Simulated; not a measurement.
# TaNi3: parallel and opposed starts

Does TaNi3 prefer parallel or opposed moments?

Calculated with an electronic-structure code; PBEsol; plane-wave spin-polarised DFT, collinear, PAW, self-consistent single point; PAW set soft_1.

### Step 1. The structure

It takes space group I4/mmm (No. 139, tetragonal). The conventional cell has a = 3.627 Å, b = 3.627 Å, c = 7.455 Å, α = 90.00°, β = 90.00°, γ = 90.00°. Ta has 12 Ni at 2.56 to 2.60 Å nearest. Nearest to Ni lie 8 Ni at 2.56 to 2.60 Å and 4 Ta at 2.60 Å. Ni has 4 Ta at 2.56 Å and 8 Ni at 2.60 Å nearest. Farther neighbours are not listed.

### Step 2. Run 1 (ferro +++)

The first start has every moment pointing the same way.

Contents of input.yaml:

```yaml
crystal:
  lattice:
    - [-1.8135, 1.8135, 3.7275]
    - [1.8135, -1.8135, 3.7275]
    - [1.8135, 1.8135, -3.7275]
  atoms:
    - { symbol: Ta, position: [0.0, 0.0, 0.0] }
    - { symbol: Ni, position: [0.75, 0.25, 0.5], spin: 1.0 }
    - { symbol: Ni, position: [0.25, 0.75, 0.5], spin: 1.0 }
    - { symbol: Ni, position: [0.5, 0.5, 0.0], spin: 1.0 }
magnetization:
  spin_polarized: true
kpoints:
  mp_grid: { grid: [16, 16, 16] }
hamiltonian:
  xc: pbesol
  pseudopotentials: { kind: paw, paw: { folder: soft_1 }, xc_functional: pbe }
scf:
  occupations: { method: fermi_dirac, width: 0.1 }
  lower_state_search: "off"
checkpoint:
  write: ground.run
  compress: false
  write_wavefunctions: false
  write_every: 100000
```

Run with:

```sh
> dft run input.yaml --threads 4 --pin off --max-ram 8192MiB --backend cpu --events-out ev --progress --plain --runs-dir out
```

Numbers of over 12 decimals in the logs are rounded to 6 here.

The program printed:

```text
Engine: dft, x86_64-unknown-linux-gnu
Pseudopotentials: kind: paw
Pseudopotential: Ta, paw, valence charge 13, recommended cutoff 420 eV (normal), soft_1/Ta.paw
Pseudopotential: Ni, paw, valence charge 18, recommended cutoff 420 eV (normal), soft_1/Ni.paw
Functional definition: PBEsol
  exchange = pbesol_x
  correlation = pbesol_c
Crystal: 4 atoms, lattice volume = 49.036 Å³
Basis set: ecut = 420 eV, 977 PW (Γ)
Bands: 42, of which v1, the nominal top of the filled ones, is band 34 counted from 1 (33 counted from 0)
Symmetry: 16 space group operations
Space group: I4/mmm (ITA 139), of the structure as read, at distance tolerance 3.7e-5 Å
Magnetic group: BNS 139.531 (UNI 1191), of the structure as read, at distance tolerance 3.7e-5 Å
k-points: 349 of 4096
Non-local potential: Ta, projectors of the file, l = 0: 3, l = 1: 2, l = 2: 2, l = 3: 1
Non-local potential: Ni, projectors of the file, l = 0: 3, l = 1: 2, l = 2: 3, l = 3: 1
PAW form: soft (Blöchl's): semilocal exchange-correlation on the pseudo side does not see the compensation charge
PAW frozen core: Ta, regenerated for the run's functional, and the local potential with it (the file was generated under x = pbe(κ = 0.804, μ = 0.219515), c = pbe(β = 0.066725))
PAW frozen core: Ni, regenerated for the run's functional, and the local potential with it (the file was generated under x = pbe(κ = 0.804, μ = 0.219515), c = pbe(β = 0.066725))
PAW one-centre angular grid: Ta, 590 points (default); XC on 64 Gauss nodes
PAW one-centre angular grid: Ni, 590 points (default); XC on 64 Gauss nodes
Initial density: superposition of atomic densities (chi_scale 0.1, normalization cell)
Starting moments: Σ|m| = 3 μB on 3 of 4 sites
Initial wavefunctions: pseudopotential atomic-orbital guess
Functional: x = pbesol(κ = 0.804, μ = 0.123457), c = pbesol(β = 0.046)
SCF iter   1: F=—  HF=-27224.768802 eV  |F-HF|=—  |Δ(HF+E_count)|=         —  Δρ=1.34e-1 (↑6.10e-2 ↓1.34e-1)  dr2=7.50e0  dr2_m=3.72e0  M=0.318 μB ∫|m|=0.758 μB  β_m=0.30  ethr=3.10e-3  ⟨swp⟩=5.2  Hψ=92203  notcnv=0  defer=1
preconditioner: auto → Kerker (q_TF=auto, 2.874 Å⁻¹)  [metal: Δε(μ)=0.002 eV  Ē_g=11.960 eV  σ=0.100 eV  W_gap=0.00  n_scr=14 (ndim 8)  ℏωp=34.0 eV  f_vac=0.000  D(μ)=1.34/eV (n_scr^D=10)]
spin=Collinear: Kerker preconditioning applied to the charge; magnetization (m = ρ↑ − ρ↓) channel mixes plain (no charge-response kernel on spin).
SCF iter   2: F=—  HF=-27224.165846 eV  |F-HF|=—  |Δ(HF+E_count)|=   6.03e-1  Δρ=8.50e-2 (↑8.50e-2 ↓4.91e-2)  dr2=1.41e0  dr2_m=1.78e0  M=0.353 μB ∫|m|=0.776 μB  β_m=0.30  ethr=3.10e-3  ⟨swp⟩=3.0  Hψ=49076  notcnv=0  defer=942
SCF iter   3: F=—  HF=-27223.993341 eV  |F-HF|=—  |Δ(HF+E_count)|=   1.73e-1  Δρ=5.64e-2 (↑5.01e-2 ↓5.64e-2)  dr2=1.04e0  dr2_m=1.16e0  M=0.239 μB ∫|m|=0.616 μB  β_m=0.30  ethr=2.10e-3  ⟨swp⟩=2.4  Hψ=42624  notcnv=0  defer=881
SCF iter   4: F=—  HF=-27223.832175 eV  |F-HF|=—  |Δ(HF+E_count)|=   1.61e-1  Δρ=4.73e-2 (↑4.73e-2 ↓2.98e-2)  dr2=3.92e-1  dr2_m=5.90e-1  M=0.247 μB ∫|m|=0.590 μB  β_m=0.30  ethr=1.55e-3  ⟨swp⟩=3.1  Hψ=52569  notcnv=0  defer=710
SCF iter   5: F=—  HF=-27223.847595 eV  |F-HF|=—  |Δ(HF+E_count)|=   1.54e-2  Δρ=3.56e-2 (↑3.56e-2 ↓2.38e-2)  dr2=7.50e-2  dr2_m=3.92e-1  M=0.183 μB ∫|m|=0.486 μB  β_m=0.30  ethr=5.86e-4  ⟨swp⟩=2.1  Hψ=34935  notcnv=0  defer=646
SCF iter   6: F=—  HF=-27223.864762 eV  |F-HF|=—  |Δ(HF+E_count)|=   1.72e-2  Δρ=2.55e-2 (↑2.55e-2 ↓2.27e-2)  dr2=5.31e-3  dr2_m=2.59e-1  M=0.135 μB ∫|m|=0.399 μB  β_m=0.30  ethr=1.12e-4  ⟨swp⟩=1.5  Hψ=30498  notcnv=0  defer=641
SCF iter   7: F=—  HF=-27223.877876 eV  |F-HF|=—  |Δ(HF+E_count)|=   1.31e-2  Δρ=1.98e-2 (↑1.98e-2 ↓1.86e-2)  dr2=3.31e-3  dr2_m=1.65e-1  M=0.107 μB ∫|m|=0.335 μB  β_m=0.30  ethr=7.92e-6  ⟨swp⟩=2.2  Hψ=46797  notcnv=0  defer=640
SCF iter   8: F=—  HF=-27223.886964 eV  |F-HF|=—  |Δ(HF+E_count)|=   9.09e-3  Δρ=1.68e-2 (↑1.42e-2 ↓1.68e-2)  dr2=2.52e-3  dr2_m=1.08e-1  M=0.081 μB ∫|m|=0.278 μB  β_m=0.30  ethr=4.94e-6  ⟨swp⟩=2.2  Hψ=40085  notcnv=0  defer=635
Mixer restart at iter 8: flushing history
spin-set hold released at iteration 8 (site moments contracting): the magnetisation degrees of freedom join the quasi-Newton model from the next iteration; the mixer history was flushed
SCF iter   9: F=—  HF=-27223.893107 eV  |F-HF|=—  |Δ(HF+E_count)|=   6.14e-3  Δρ=1.27e-2 (↑1.22e-2 ↓1.27e-2)  dr2=1.83e-4  dr2_m=6.96e-2  M=0.065 μB ∫|m|=0.233 μB  β_m=0.57  ethr=3.76e-6  ⟨swp⟩=1.6  Hψ=34543  notcnv=0  defer=603
[...]
SCF iter  11: F=—  HF=-27223.904609 eV  |F-HF|=—  |Δ(HF+E_count)|=   7.29e-3  Δρ=1.68e-3 (↑1.61e-3 ↓1.68e-3)  dr2=3.30e-3  dr2_m=1.83e-4  M=-0.002 μB ∫|m|=0.033 μB  β_m=0.37  ethr=2.74e-7  ⟨swp⟩=3.1  Hψ=70722  notcnv=0  defer=576
SCF iter  12: F=—  HF=-27223.904505 eV  |F-HF|=—  |Δ(HF+E_count)|=   1.03e-4  Δρ=9.63e-4 (↑9.63e-4 ↓5.07e-4)  dr2=4.20e-4  dr2_m=1.17e-4  M=-0.003 μB ∫|m|=0.027 μB  β_m=0.43  ethr=2.74e-7  ⟨swp⟩=2.0  Hψ=52273  notcnv=0  defer=571
SCF iter  13: F=—  HF=-27223.904612 eV  |F-HF|=—  |Δ(HF+E_count)|=   1.07e-4  Δρ=6.44e-4 (↑6.44e-4 ↓3.29e-4)  dr2=1.79e-4  dr2_m=5.59e-5  M=-0.002 μB ∫|m|=0.019 μB  β_m=0.72  ethr=2.74e-7  ⟨swp⟩=2.2  Hψ=38957  notcnv=0  defer=571
SCF iter  14: F=—  HF=-27223.904715 eV  |F-HF|=—  |Δ(HF+E_count)|=   1.03e-4  Δρ=1.79e-4 (↑1.79e-4 ↓1.41e-4)  dr2=3.19e-5  dr2_m=1.27e-6  M=-0.000 μB ∫|m|=0.003 μB  β_m=0.75  ethr=2.67e-7  ⟨swp⟩=2.0  Hψ=39426  notcnv=0  defer=571
SCF iter  15: F=—  HF=-27223.904759 eV  |F-HF|=—  |Δ(HF+E_count)|=   4.36e-5  Δρ=7.84e-5 (↑4.18e-5 ↓7.84e-5)  dr2=4.52e-6  dr2_m=3.28e-7  M=-0.000 μB ∫|m|=0.001 μB  β_m=0.87  ethr=4.77e-8  ⟨swp⟩=2.2  Hψ=37791  notcnv=0  defer=572
SCF iter  16: F=—  HF=-27223.904759 eV  |F-HF|=—  |Δ(HF+E_count)|=   8.58e-8  Δρ=1.81e-5 (↑1.81e-5 ↓9.28e-6)  dr2=1.42e-7  dr2_m=4.73e-8  M=-0.000 μB ∫|m|=0.000 μB  β_m=0.94  ethr=6.74e-9  ⟨swp⟩=1.2  Hψ=29359  notcnv=0  defer=572
SCF iter  17: F=—  HF=-27223.904759 eV  |F-HF|=—  |Δ(HF+E_count)|=   1.87e-8  Δρ=1.24e-5 (↑1.24e-5 ↓1.01e-5)  dr2=1.72e-7  dr2_m=4.22e-9  M=-0.000 μB ∫|m|=0.000 μB  β_m=0.97  ethr=1.49e-10  ⟨swp⟩=3.0  Hψ=73539  notcnv=0
iter 18 did not close the SCF: its close was put off for a magnetic moment that had not settled (scf_convergence_deferred on its scf_iter line)
SCF iter  18: F=-27223.904759 eV  HF=-27223.904759 eV  |F-HF|=9.09e-9  |Δ(HF+E_count)|=   1.26e-8  Δρ=3.25e-6 (↑2.05e-6 ↓3.25e-6)  dr2=9.64e-9  dr2_m=2.17e-10  M=0.000 μB ∫|m|=0.000 μB  β_m=0.93  ethr=1.49e-10  ⟨swp⟩=1.3  Hψ=61654  notcnv=0
SCF iter  19: F=-27223.904759 eV  HF=-27223.904759 eV  |F-HF|=1.21e-9  |Δ(HF+E_count)|=  6.11e-10  Δρ=1.04e-6 (↑7.08e-7 ↓1.04e-6)  dr2=1.10e-9  dr2_m=1.59e-11  M=0.000 μB ∫|m|=0.000 μB  ethr=1.44e-11  ⟨swp⟩=2.0  Hψ=63964  notcnv=0
WARN: the starting moments were not kept: the SCF closed with an absolute magnetisation of 4.9e-6 μB, where they sum to 3 μB in size (3 sites). That is at most 0.1 of that sum. Measured as dr2_m measures the in/out step, that magnetisation stands 1.4e-11 eV from none, at or under the dr2_threshold of 1.0e-7 eV: it is no larger than a step whose dr2_m would equal this threshold. The system may hold no moment; this SCF [...]
SCF 1 converged in 19 iterations: F = -27223.904759 eV  dr2 = 1.10e-9
  greatest PAW one-centre occupation: 1.001 electrons in one spin orbital (limit 2), on the Ni atom at site 3 (counted from 0), in its partial waves of l = 1
SCF converged after 19 iterations
Magnetization: 0.0000 μB (33.5000 up, 33.5000 down)
Absolute magnetization: 0.0000 μB (∫|ρ↑−ρ↓|, with the PAW one-centre terms)
Spin contamination: 0.0000 ħ² per cell (⟨S²⟩ above its minimum at these occupations)
Per-site moments (μB) at R_I (Å): [(-2.2159539731257507e-7, 1.057929), (1.1522763331673498e-6, 1.057929), (1.1522763329315025e-6, 1.057929), (-8.018004960786188e-7, 1.057929)]
Free energy (F): -27223.904759 eV
Harris-Foulkes:  -27223.904759 eV  (|F-HF|=1.21e-9)
Internal energy: -27223.850323 eV  (E = F + TS)
E sigma→0 (E₀):  -27223.877541 eV
Entropy (-TS):   -0.054435 eV (-13.609 meV/atom)
Fermi energy:    18.972596 eV
--- Per-component energies (eV) ---
  E_band       = -925.744809
  E_kinetic    = 1415.743435
  E_local      = -9331.560483  (includes V_loc(G=0)·N_el)
  E_nonlocal   = -356.625834
  E_hartree    = 4955.710159
  E_xc         = -656.849311
  E_vxc        = -671.629564  (∫ρ·V_xc dr)
  E_paw        = -13045.606423  (= ΣΔE_a)
  E_vpaw       = -1893.094768  (= ΣTr[D̂ρ^β])
  E_aug_tail   = 0.002761  (compensation charges beyond the density's cutoff)
  E_ewald      = -10205.470208
  E_core_change = 0.805581  (= ΣΔE_core)
  E_smearing   = -0.054435  (= −TS)
  E_closure    = 0.000000  (closes the sum)
  Σ components = -27223.904759   (vs F -27223.904759, Δ=0.00e0)
```

Run time: 48 s. Hardware: 4 threads of Intel Xeon Platinum 8259CL at 2.50GHz (Skylake/Cascade Lake), shared host; peak memory 1.1 GiB.

The site moment vanishes on all atoms.

The run ends non-magnetic by the rule used here (no moment over 0.15 μB; the largest is 0.000).

### Step 3. Order 2, typed as ferri +−+

Opposed moments come next; the k mesh has the same density, so that energies compare.

Changes to input.yaml since step 2:

```diff
@@ -8,3 +8,3 @@
     - { symbol: Ni, position: [0.75, 0.25, 0.5], spin: 1.0 }
-    - { symbol: Ni, position: [0.25, 0.75, 0.5], spin: 1.0 }
+    - { symbol: Ni, position: [0.25, 0.75, 0.5], spin: -1.0 }
     - { symbol: Ni, position: [0.5, 0.5, 0.0], spin: 1.0 }
```

The program printed:

```text
[...]
Crystal: 4 atoms, lattice volume = 49.036 Å³
Basis set: ecut = 420 eV, 977 PW (Γ)
Bands: 42, of which v1, the nominal top of the filled ones, is band 34 counted from 1 (33 counted from 0)
Symmetry: 8 space group operations
[...]
k-points: 349 of 4096 (time reversal used)
[...]
Starting moments: Σ|m| = 3 μB on 3 of 4 sites
[...]
SCF iter   1: F=—  HF=-27224.836871 eV  |F-HF|=—  |Δ(HF+E_count)|=         —  Δρ=1.09e-1 (↑8.27e-2 ↓1.09e-1)  dr2=7.35e0  dr2_m=3.04e0  M=0.126 μB ∫|m|=0.807 μB  β_m=0.30  ethr=3.10e-3  ⟨swp⟩=5.2  Hψ=92859  notcnv=0  defer=18
[...]
SCF iter  22: F=-27223.904759 eV  HF=-27223.904759 eV  |F-HF|=1.87e-9  |Δ(HF+E_count)|=  8.37e-11  Δρ=1.37e-6 (↑9.08e-7 ↓1.37e-6)  dr2=1.83e-9  dr2_m=2.70e-11  M=-0.000 μB ∫|m|=0.000 μB  ethr=3.15e-12  ⟨swp⟩=1.2  Hψ=61104  notcnv=0
[...]
SCF 1 converged in 22 iterations: F = -27223.904759 eV  dr2 = 1.83e-9
[...]
SCF converged after 22 iterations
Magnetization: -0.0000 μB (33.5000 up, 33.5000 down)
Absolute magnetization: 0.0000 μB (∫|ρ↑−ρ↓|, with the PAW one-centre terms)
[...]
Per-site moments (μB) at R_I (Å): [(2.8986619442417276e-7, 1.057929), (-1.4857567330554973e-6, 1.057929), (1.4456800675092953e-6, 1.057929), (-9.040224278353944e-7, 1.057929)]
Free energy (F): -27223.904759 eV
[...]
Internal energy: -27223.850323 eV  (E = F + TS)
E sigma→0 (E₀):  -27223.877541 eV
Entropy (-TS):   -0.054436 eV (-13.609 meV/atom)
Fermi energy:    18.972598 eV
[...]
```

The job ended after 71 s (4 threads; peak memory 1.3 GiB).

The site moment vanishes on all atoms.

The run ends non-magnetic by the rule used here (no moment over 0.15 μB; the largest is 0.000).

### Step 4. Outcome

| Item | Value |
| --- | --- |
| lowest state found | non-magnetic |
| starts that kept a moment | 0 of 2 |

None of the 2 starts keeps a moment, so these runs find no magnetism at this level; orders in larger cells may still exist. The runs' energies spread over under 0.001 meV an atom.

**Limits.** Only free energies at a smearing of 0.1 eV are compared; with states at the Fermi level the differences shift at zero width. Only 1 distinct end states were reached, which is no proof of the ground state: further patterns and wavevectors are not in the ranking. The cell is a database entry; whether it is the phase that this substance takes at low temperature was not checked, so the results belong to this structure alone. The program's own search for lower states was off in the run that this rests on.

[Logs and program files are shortened in this print: banners, set-up blocks, solver, clock and traceback lines can be left out without a mark of their own.]

[Logs are printed without paths, hosts, clocks, repeated set-up lines and the standing remarks that a program may print on its own settings, such as how far it seeks lower states.]

[Hosts, paths, dates, database ids (printed as entryN), source tags and the programs' standing remarks are cut or masked in the printed files.]

[Where a cell is said to come from a database of computed structures, the database is the Materials Project.]
